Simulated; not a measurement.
Entries from a set of simulations; values are calculated unless marked as measured.

```xyz
6
Lattice="4.199 0.000 0.000 -2.099 3.636 0.000 0.000 0.000 8.334" Properties=species:S:1:pos:R:3 pbc="T T T" subject="EuCuAs: which magnetic order is lowest" method="PBEsol with U = 6 eV on Eu f; plane-wave spin-polarised DFT, collinear, default PAW files, self-consistent single point (and 2 further levels or steps)" program="unnamed code" settings_of_one_run="cutoff 420 eV, 12×12×6 k-mesh, Fermi-Dirac occupations, smearing width 0.05 eV, start orbitals atoms, PAW set soft 2" cost="6 runs, 17 min in all on 4 threads of Arm Neoverse V2, shared host (the runs of this entry)" notes="In doubt: couplings from runs with rigid moments are approximate, which bears on exchange couplings and what follows from them. The run is spin-polarised, with a total moment of 14.04 μB a cell. The program’s warnings: filled band counts differ across k points. Functional: PBEsol with U = 6 eV on Eu f. The cell is a computed entry of a database, at its computed volume; whether it is the phase that this substance takes at low temperature was not checked, so the results belong to this structure alone. The 4f shell is half filled, so it carries no orbital moment to first order." lowest_state_found="ferromagnetic (initial ferro ++)" largest_site_moment_in_that_state="6.91 μB" net_moment_a_cell_in_that_state="14.0 μB" next_state="antiferromagnetic, 3.45 meV a magnetic atom higher"
Eu    0.000    0.000    4.167
Eu    0.000    0.000    0.000
Cu    2.099    1.212    2.083
Cu    0.000    2.424    6.250
As    0.000    2.424    2.083
As    2.099    1.212    6.250
```

[Logs and program files are shortened in this print: banners, set-up blocks, solver, clock and traceback lines can be left out without a mark of their own.]

[Logs are printed without paths, hosts, clocks, repeated set-up lines and the standing remarks that a program may print on its own settings, such as how far it seeks lower states.]

[Hosts, paths, dates, database ids (printed as entryN), source tags and the programs' standing remarks are cut or masked in the printed files.]

[Where a cell is said to come from a database of computed structures, the database is the Materials Project.]
